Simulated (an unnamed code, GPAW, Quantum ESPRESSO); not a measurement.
# The valence band of PbTe as photoemission sees it, part 2 of 6

Wanted: projected DOS of PbTe, weighted into photoemission and X-ray emission spectra, at several levels of theory.

What experiments report for this system:
- Band energy, valence band offset between L band edge and Sigma band edge (L higher): 200 meV (scanning tunneling spectroscopy; pristine Bridgman single crystal, cleaved (001) surface; 4.5 K; Sigma band edge assigned from a kink in dI/dV at the surface). “Experimental verification of band convergence in Sr and Na codoped PbTe”, 2023, arxiv:2304.02844.

unnamed code, Quantum ESPRESSO 7.5 and GPAW 26.7.0; DFT, PBEsol, plane-wave PAW, default files, scalar-relativistic (the session's first sound run).

So far, gap on the path (eV): step 2 (the base run) 0.665.

## (3) With spin–orbit coupling

This step: DFT, PBEsol, plane-wave PAW, default files, with spin-orbit coupling (unnamed code).

Spin–orbit coupling splits and shifts levels of heavy atoms, so the bands are solved again with spinors.

The input, input.yaml:

```yaml
crystal:
  lattice:
    - [0.0, 3.231, 3.231]
    - [3.231, 0.0, 3.231]
    - [3.231, 3.231, 0.0]
  atoms:
    - { symbol: Pb, position: [0.0, 0.0, 0.0] }
    - { symbol: Te, position: [0.5, 0.5, 0.5] }
kpoints:
  mp_grid: { grid: [8, 8, 8] }
  band_path:
    path:
      - [[0.0, 0.0, 0.0], [0.5, 0.0, 0.5], [0.625, 0.25, 0.625]]
      - [[0.375, 0.375, 0.75], [0.0, 0.0, 0.0], [0.5, 0.5, 0.5], [0.5, 0.25, 0.75], [0.5, 0.0, 0.5]]
    npoints: 15
scf:
  occupations: { method: fermi_dirac, width: 0.02 }
  n_extra_bands: 16
hamiltonian:
  xc: pbesol
  pseudopotentials: { kind: paw_fr }
output:
  forces: true
  stress: true
  dos:
    projected: true
    de: 0.05
    e_range: [-30, 12]
    nscf_kmesh: { grid: [14, 14, 14] }
    method: { smearing: { sigma: 0.08, scheme: gaussian } }
  fatbands: true
magnetization:
  noncollinear: true
  spin_orbit: true
```

On the command line:

```sh
$ dft run input.yaml --threads 2 --pin off --max-ram 6144MiB --backend cpu --events-out ev --progress --plain --runs-dir out
```

Numbers of over 12 decimals in the logs are rounded to 6 here.

Output:

```text
[...]
non-collinear run that drives no moment, with spin-orbit: no starting moment large enough to seed its density (crystal.atoms[].spin), no starting occupations that ask for one, no magnetisation constraint and no magnetic field, so the semilocal B_xc is pinned to zero
Crystal: 2 atoms, lattice volume = 67.459 Å³
Basis set: ecut = 420 eV, 1363 PW (Γ), exchange–correlation on 64×64×64 points (8 copies of the dense FFT grid, shifted against one another)
Bands: 46, of which v1, the nominal top of the filled ones, is band 30 counted from 1 (29 counted from 0)
Symmetry: 48 space group operations + 48 with time reversal
[...]
k-points: 29 of 512
Projection manifold: j_resolved (fully-relativistic pseudo-atomic orbitals)
[...]
SCF iter   1: F=—  HF=-18697.817013 eV  |F-HF|=—  |Δ(HF+E_count)|=         —  Δρ=2.29e-2  dr2=9.88e-1  dr2_m=0.00e0 (ungated)  ethr=3.10e-3  |M|=0.00e0 ∫|m|=0.00e0 μB  |m|>n=0.0e0 m-floor=0.0e0 τ_xc=0.0e0  β_m=0.30  ⟨swp⟩=9.5  Hψ=3743  notcnv=0  defer=100
[...]
SCF iter   2: F=—  HF=-18697.507702 eV  |F-HF|=—  |Δ(HF+E_count)|=   3.09e-1  Δρ=7.61e-3  dr2=7.74e-2  dr2_m=0.00e0 (ungated)  ethr=3.10e-3  |M|=0.00e0 ∫|m|=0.00e0 μB  |m|>n=0.0e0 m-floor=0.0e0 τ_xc=0.0e0  β_m=0.35  ⟨swp⟩=3.2  Hψ=1010  notcnv=0  defer=264
[...]
spin=Noncollinear: Kerker preconditioning applied to the charge; magnetization (m_x, m_y, m_z) channels mix plain (no charge-response kernel on spin).
SCF iter   3: F=—  HF=-18697.489775 eV  |F-HF|=—  |Δ(HF+E_count)|=   1.79e-2  Δρ=4.09e-3  dr2=9.36e-3  dr2_m=0.00e0 (ungated)  ethr=2.58e-4  |M|=0.00e0 ∫|m|=0.00e0 μB  |m|>n=0.0e0 m-floor=0.0e0 τ_xc=0.0e0  β_m=0.66  ⟨swp⟩=3.3  Hψ=892  notcnv=0  defer=264
[...]
SCF iter   8: F=-18697.489793 eV  HF=-18697.489793 eV  |F-HF|=2.26e-9  |Δ(HF+E_count)|=   1.06e-7  Δρ=4.68e-6  dr2=1.82e-8  dr2_m=0.00e0 (ungated)  ethr=3.33e-10  |M|=0.00e0 ∫|m|=0.00e0 μB  |m|>n=0.0e0 m-floor=0.0e0 τ_xc=0.0e0  ⟨swp⟩=13.7  Hψ=4042  notcnv=0
SCF 1 converged in 8 iterations: F = -18697.489793 eV  dr2 = 1.82e-8
[...]
NSCF: frozen V_eff on 92 k-points
[...]
SCF converged after 8 iterations
Magnetization: |M| = 0.0000 μB,  M = (+0.0000, +0.0000, +0.0000) μB
Absolute magnetization: 0.0000 μB (∫|m|)
  site 0: m = (+0.0000, +0.0000, +0.0000) μB, |m| = 0.0000 μB  (R = 1.33 Å)
  site 1: m = (+0.0000, +0.0000, +0.0000) μB, |m| = 0.0000 μB  (R = 1.33 Å)
Free energy (F): -18697.489793 eV
[...]
Internal energy: -18697.489636 eV  (E = F + TS)
E sigma→0 (E₀):  -18697.489715 eV
Entropy (-TS):   -0.000157 eV (-0.079 meV/atom)
Fermi energy:    8.543886 eV
[...]
--- Stress (GPa, compression-positive) ---
       -0.637376      -0.000000       0.000000
        0.000000      -0.637376       0.000000
        0.000000      -0.000000      -0.637376
  P = ⅓ Tr σ = -0.6374 GPa (-6.374 kbar)
--- Band table (eV; the first three rows and the last of 29) ---
  k-point 0: bands = [... 26 lower, 7.4937, 7.4937, 7.4937, 7.4937, 11.0778, 11.0778, 13.2110, 13.2110, ... 12 higher]
  k-point 1: bands = [... 26 lower, 7.5233, 7.5233, 7.6604, 7.6604, 10.6227, 10.6227, 12.3319, 12.3319, ... 12 higher]
  k-point 2: bands = [... 26 lower, 7.6197, 7.6197, 8.0078, 8.0078, 9.7335, 9.7335, 11.0991, 11.0991, ... 12 higher]
  k-point 28: bands = [... 26 lower, 4.6701, 4.6701, 8.1392, 8.1392, 9.9860, 9.9860, 13.6226, 13.6226, ... 12 higher]
```

Run time: 70 s. Hardware: 2 threads of Arm Neoverse V2, shared host; peak memory 0.65 GiB; 2.3 min of CPU time.

Numbers from this step:

```
free energy                                    : -18697.4898 eV
energy at zero smearing                        : -18697.4897 eV
Fermi energy                                   : 8.544 eV
pressure                                       : -0.6374 GPa
gap on the k-mesh                              : 0.1340 eV
share of occupied states in no projected shell : 0.0027 of the occupied states in the window
gap on the path                                : 0.134 eV
least direct gap on the path                   : 0.134 eV
```

Electronic bands along the path, in eV, zero at the valence-band maximum; v1 is the highest filled band, c1 the lowest empty one:

```tsv
point	v4	v3	v2	v1	c1	c2	c3	c4
Γ	-0.97	-0.97	-0.97	-0.97	2.61	2.61	4.74	4.74
0.47 of the way	-1.73	-1.73	-1.14	-1.14	2.15	2.15	3.89	3.89
X	-3.18	-3.18	-2.46	-2.46	3.29	3.29	4.54	4.54
0.47 of the way	-3.03	-3.03	-2.32	-2.32	3.54	3.54	4.21	4.21
U	-2.56	-2.56	-1.86	-1.86	3.07	3.07	4.09	4.09
jump to K	-2.56	-2.56	-1.86	-1.86	3.07	3.07	4.09	4.09
0.47 of the way	-0.83	-0.83	-0.05	-0.05	0.78	0.78	1.94	1.94
Γ	-0.97	-0.97	-0.97	-0.97	2.61	2.61	4.74	4.74
0.47 of the way	-0.86	-0.86	-0.51	-0.51	1.39	1.39	2.78	2.78
L	-0.61	-0.61	0.00	0.00	0.13	0.13	1.29	1.29
0.47 of the way	-2.47	-2.47	-0.43	-0.43	1.12	1.12	3.32	3.32
W	-3.80	-3.80	-0.33	-0.33	1.52	1.52	5.16	5.16
0.47 of the way	-3.27	-3.27	-1.68	-1.68	3.22	3.22	4.01	4.01
X	-3.18	-3.18	-2.46	-2.46	3.29	3.29	4.54	4.54
```

Of the projections kept (Pb s, Pb p, Te s, Te p, not projected), the largest for each band there; the rest of the weight can lie on other orbitals:

```tsv
point	v4	v3	v2	v1	c1	c2	c3	c4
Γ	Te p 0.81	Te p 0.81	Te p 0.81	Te p 0.81	Pb p 0.73	Pb p 0.73	Pb p 0.80	Pb p 0.80
X	Te p 0.64	Te p 0.64	Te p 0.67	Te p 0.67	not projected 1.00	not projected 1.00	Pb p 0.62	Pb p 0.62
U	Te p 0.62	Te p 0.62	Te p 0.60	Te p 0.60	Pb p 0.57	Pb p 0.57	Pb p 0.51	Pb p 0.51
K	Te p 0.62	Te p 0.62	Te p 0.60	Te p 0.60	Pb p 0.57	Pb p 0.57	Pb p 0.51	Pb p 0.51
Γ	Te p 0.81	Te p 0.81	Te p 0.81	Te p 0.81	Pb p 0.73	Pb p 0.73	Pb p 0.80	Pb p 0.80
L	Te p 0.98	Te p 0.98	Pb p 0.88	Pb p 0.88	Te p 0.73	Te p 0.73	Pb p 0.84	Pb p 0.84
```

Maxima picked by a test of local sharpness, so broad peaks and shoulders can be missing; peaks within 0.45 eV of a curve's cut are left out. Valence peaks, by row:

```tsv
photon energy (eV)	binding energy (eV)	height (% of the maximum within 13 eV)	main shell	its share (%)
21.2	10.57	8.356	Pb 6p	69.95
21.2	7.822	19.88	Te 5p	56.12
21.2	2.122	100	Te 5p	75.13
21.2	1.022	98.77	Te 5p	83.45
150	17.92	372.6	Pb 5d	99.76
150	15.37	596.6	Pb 5d	99.62
150	10.57	100	Te 5s	78.49
150	7.722	47.57	Pb 6s	50.46
150	2.072	42.44	Te 5p	70.31
150	1.022	44.52	Te 5p	73.44
150	0.5723	44.72	Te 5p	72.65
1487	17.92	554.6	Pb 5d	99.83
1487	15.37	887.5	Pb 5d	99.74
1487	10.57	100	Te 5s	65.68
1487	7.772	68.51	Pb 6s	54.85
1487	2.122	92.23	Te 5p	74.5
1487	1.022	95.65	Te 5p	78.81
1487	0.5723	95.05	Te 5p	78.81
5950	17.92	354.7	Pb 5d	99.71
5950	15.37	568	Pb 5d	99.56
5950	10.57	100	Te 5s	71.83
5950	7.772	79.42	Pb 6s	68.4
5950	2.122	75.31	Te 5p	62.07
5950	1.022	75.62	Te 5p	67.82
5950	0.5723	75.57	Te 5p	67.44
```

Spectra as before, but with a recipe of its own (widths, and in some runs the light), which changes peak heights and what is resolved: Gaussian 0.45 eV, Lorentzian 0.1 eV plus 0.08 times the binding energy, linear light, analyser at 10°, Fermi edge at 20 K; some photon energies differ too.

Side by side:

```tsv
quantity	this run	base run	difference
gap on the path (eV)	0.134	0.665	-0.531
least direct gap on the path (eV)	0.134	0.665	-0.531
gap on the k-mesh (eV)	0.13397	0.66501	-0.531
```

One result that differs is the gap on the k-mesh, 0.134 eV against 0.665 eV.

(Part 2 of 6 ends here.)

[Logs are printed without paths, hosts, clocks, repeated set-up lines and the standing remarks that a program may print on its own settings, such as how far it seeks lower states.]

[Hosts, paths, dates, database ids (printed as entryN), source tags and the programs' standing remarks are cut or masked in the printed files.]

[Maps of the electrostatic potential energy from the unnamed code leave out the sawtooth potential of an applied field or a dipole correction, so their vacuum need not be flat; work functions include it.]

[Peak lists hold at most the 14 tallest peaks of each spectrum; further lines can be left out.]
